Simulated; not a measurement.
# Angle-resolved view of the (100) face of wurtzite AlN (16-atom slab), part 5 of 5

Aim: the bands that angle-resolved photoemission would see on the (100) face of wurtzite AlN (16-atom slab), and the vacuum level.

DFT, PBE, plane-wave PAW, scalar-relativistic; PAW set soft_1.

So far. Step 2 (The crystal that the slab is cut from): At this lattice the functional leaves a pressure of 3.6 GPa, which widens the bands against the functional's own equilibrium. Step 4 (Bands by layer): The largest force component on a free atom is 0.042 eV/Å, a little over the usual target of 0.03 eV/Å. At the Fermi level the DOS is 3.16 states/eV a cell, and on the broadened curves N 2p holds 65 % of the total there.

**10. Z+1 stand-in on atom 9**

System of this step: Al15SiN16. The cell holds 32 atoms: 16 N, 15 Al and 1 Si. Cell: a = 6.226 Å, b = 4.981 Å, c = 25.885 Å, α = 90.0°, β = 90.0°, γ = 90.0°. It derives from AlN. Regions: L1, 4 atoms (2 Al and 2 N); L2, 4 atoms (2 N and 2 Al); L3, 4 atoms (2 N, 1 Si and 1 Al); mid, 8 atoms (4 Al and 4 N); rest, 12 atoms (6 Al and 6 N). Vacuum lies along c.

The same swap on atom 9.

Input file input.yaml:

```yaml
crystal:
  lattice:
    - [6.226, 0.0, 0.0]
    - [0.0, 4.981, 0.0]
    - [0.0, 0.0, 25.885102634]
  atoms:
    - { symbol: "N", position: [0.125, 0.616554233, 0.6945332474] }
    - { symbol: "N", position: [0.625, 0.616554233, 0.6945332474] }
    - { symbol: Al, position: [0.125, -0.0272790467, 0.688044669] }
    - { symbol: Al, position: [0.625, -0.0272790467, 0.688044669] }
    - { symbol: Al, position: [0.125, 0.5075449851, 0.624756933] }
    - { symbol: Al, position: [0.625, 0.5075449851, 0.624756933] }
    - { symbol: "N", position: [0.125, 0.1239541973, 0.6223567111] }
    - { symbol: "N", position: [0.625, 0.1239541973, 0.6223567111] }
    - { symbol: Si, position: [0.375, -0.00068576, 0.5867078866] }
    - { symbol: Al, position: [0.875, -0.00068576, 0.5867078866] }
    - { symbol: "N", position: [0.375, 0.6187216215, 0.5869406029] }
    - { symbol: "N", position: [0.875, 0.6187216215, 0.5869406029] }
    - { symbol: Al, position: [0.375, 0.5, 0.517358357] }
    - { symbol: Al, position: [0.875, 0.5, 0.517358357] }
    - { symbol: "N", position: [0.375, 0.12, 0.517358357] }
    - { symbol: "N", position: [0.875, 0.12, 0.517358357] }
    - { symbol: Al, position: [0.125, 0.0, 0.482641643] }
    - { symbol: Al, position: [0.625, 0.0, 0.482641643] }
    - { symbol: "N", position: [0.125, 0.62, 0.482641643] }
    - { symbol: "N", position: [0.625, 0.62, 0.482641643] }
    - { symbol: Al, position: [0.125, 0.49931424, 0.4132921134] }
    - { symbol: Al, position: [0.625, 0.49931424, 0.4132921134] }
    - { symbol: "N", position: [0.125, 0.1187216215, 0.4130593971] }
    - { symbol: "N", position: [0.625, 0.1187216215, 0.4130593971] }
    - { symbol: Al, position: [0.375, 0.0075449851, 0.375243067] }
    - { symbol: Al, position: [0.875, 0.0075449851, 0.375243067] }
    - { symbol: "N", position: [0.375, 0.6239541973, 0.3776432889] }
    - { symbol: "N", position: [0.875, 0.6239541973, 0.3776432889] }
    - { symbol: Al, position: [0.375, 0.4727209533, 0.311955331] }
    - { symbol: Al, position: [0.875, 0.4727209533, 0.311955331] }
    - { symbol: "N", position: [0.375, 0.116554233, 0.3054667526] }
    - { symbol: "N", position: [0.875, 0.116554233, 0.3054667526] }
kpoints:
  mp_grid: { grid: [4, 6, 1] }
scf:
  occupations: { method: fermi_dirac, width: 0.02 }
  n_extra_bands: 15
hamiltonian:
  xc: pbe
  pseudopotentials: { kind: paw, paw: { folder: soft_1 } }
output:
  forces: true
  write_potential: true
  volumetric_format: []
efield:
  axis: 3
  dipole_correction: true
```

Launch:

```sh
dft run input.yaml --threads 4 --pin off --max-ram 14336MiB --backend cpu --events-out ev --progress --plain --runs-dir out
```

Numbers of over 12 decimals in the logs are rounded to 6 here.

What it wrote:

```text
[...]
Crystal: 32 atoms, lattice volume = 802.741 Å³
Basis set: ecut = 420 eV, 15739 PW (Γ), exchange–correlation on 90×72×360 points (8 copies of the dense FFT grid, shifted against one another)
Bands: 80, of which v1, the nominal top of the filled ones, is band 65 counted from 1 (64 counted from 0)
Symmetry: 2 space group operations
[...]
k-point 1: bands = [... 61 lower, -0.4181, 0.1703, 0.4846, 1.1177, 1.1733, 1.7837, 2.2367, 2.6805, ... 11 higher]
  k-point 2: bands = [... 61 lower, -0.4129, 0.6924, 0.8689, 1.1196, 1.1720, 1.4089, 1.8704, 2.7920, ... 11 higher]
  k-point 11: bands = [... 61 lower, -0.4027, -0.3192, -0.3065, 1.4158, 1.4267, 1.5466, 1.5477, 3.4873, ... 11 higher]
[key lines of the parts left out:]
SCF converged after 20 iterations
Free energy (F): -14864.363525 eV
Fermi energy:    1.042190 eV
Dipole field:    D = -0.002984 V/Å  (p = -0.013238 e·Å, saw-weighted, corrected)
Work function:   Φ+ = 5.2672 eV   Φ− = 5.1900 eV
```

Elapsed: 85 s, on 4 threads of Intel Xeon at 2.50GHz (Skylake/Cascade Lake), shared host; peak memory 1.8 GiB.

Numbers from this step:

| Property | Result |
| --- | --- |
| free energy | -14864.3635 eV |
| energy at zero smearing | -14864.3569 eV |
| smearing term TS | 0.01334 eV |
| Fermi energy | 1.042 eV |

**11. Shifts from the Z+1 runs**

An atom with a screened core hole acts like the next element, so the difference of two such total energies is the shift between the two sites; positive is more bound. Shifts count from the last listed atom of each element.

```
atom   region  replaced by  shell meant  free energy (eV)  shift (eV)
  N1  layer 1            O           1s        -14952.684       -2.21
  N7  layer 2            O           1s        -14950.565       -0.09
 N11  layer 3            O           1s        -14950.470       +0.00
 Al3  layer 1           Si           2p        -14865.634       -1.27
 Al5  layer 2           Si           2p        -14865.123       -0.76
 Al9  layer 3           Si           2p        -14864.364       +0.00
```

The stand-in's nearest image is 5.0 Å away. The method gives no absolute levels and the same shift for every shell of an atom.

**12. Results**

```
work function                                                   : 5.17 eV
states held at the top                                          : 0.11 eV at Y (49 % on each face); 0.16 eV at Γ (50 % on each face); 0.16 eV at Γ (49 % on each face); 0.82 eV at S (47 % on each face)
N core shifts among the listed atoms, from the last listed one  : -2.21 to +0.00 eV
Al core shifts among the listed atoms, from the last listed one : -1.27 to +0.00 eV
```

The Fermi level of the (100) face of wurtzite AlN (16-atom slab) lies 5.17 eV below the vacuum. 9 levels of weight over 0.3 between −3.0 and 3.0 eV at the labelled points keep to the outer layers (over 36 % in the top region, under 6 % in the middle), as surface states do; of these the nearest to the zero is at 0.11 eV (Y), an empty state that only inverse or two-photon photoemission would see. Core shifts by the Z+1 route: N -2.21 to +0.00 eV; Al -1.27 to +0.00 eV. Among the sites run, the most bound N 1s level is that of N11 (layer 3), bonded to 4 Al; the least bound, 2.21 eV shallower, that of N1 (layer 1), bonded to 2 Al. Electronegativity alone would give the other order, so something outweighs it here, such as the screening of the hole. Among the sites run, the most bound Al 2p level is that of Al9 (layer 3), bonded to 4 N; the least bound, 1.27 eV shallower, that of Al3 (layer 1), bonded to 2 N. That is the order that electronegative neighbours give as a rule, though screening of the hole enters too. At 21.2 eV the valence spectrum has its highest listed peaks within 10.8 eV at 1.4 eV (N 2p), 2.5 eV (N 2p) and 6.0 eV (N 2p). At 1486.7 eV the valence spectrum has its highest listed peaks within 13 eV at 1.4 eV (N 2s), 3.1 eV (mixed, Al 3s leading) and 6.0 eV (Al 3s), and the deeper N 2s line at 14.4 eV is higher still. The shell named is the one with most of the intensity, cross sections included, not always the one with most states there. In the main run, from 1486.7 eV towards hard X-rays the Al 3s share grows by 10 points, as its cross section falls more slowly with photon energy than those of the shells it gains on. The slab's own atoms span 10.1 Å, so bulk bands appear as a few quantum-well levels, and states of the two faces can mix. The program warns of density or levels in the vacuum in some of these runs, so vacuum levels and energy differences can be a little off.

[Logs are printed without paths, hosts, clocks, repeated set-up lines and the standing remarks that a program may print on its own settings, such as how far it seeks lower states.]

[Hosts, paths, dates, database ids (printed as entryN), source tags and the programs' standing remarks are cut or masked in the printed files.]

[Maps of the electrostatic potential energy from the program leave out the sawtooth potential of an applied field or a dipole correction, so their vacuum need not be flat; work functions include it.]
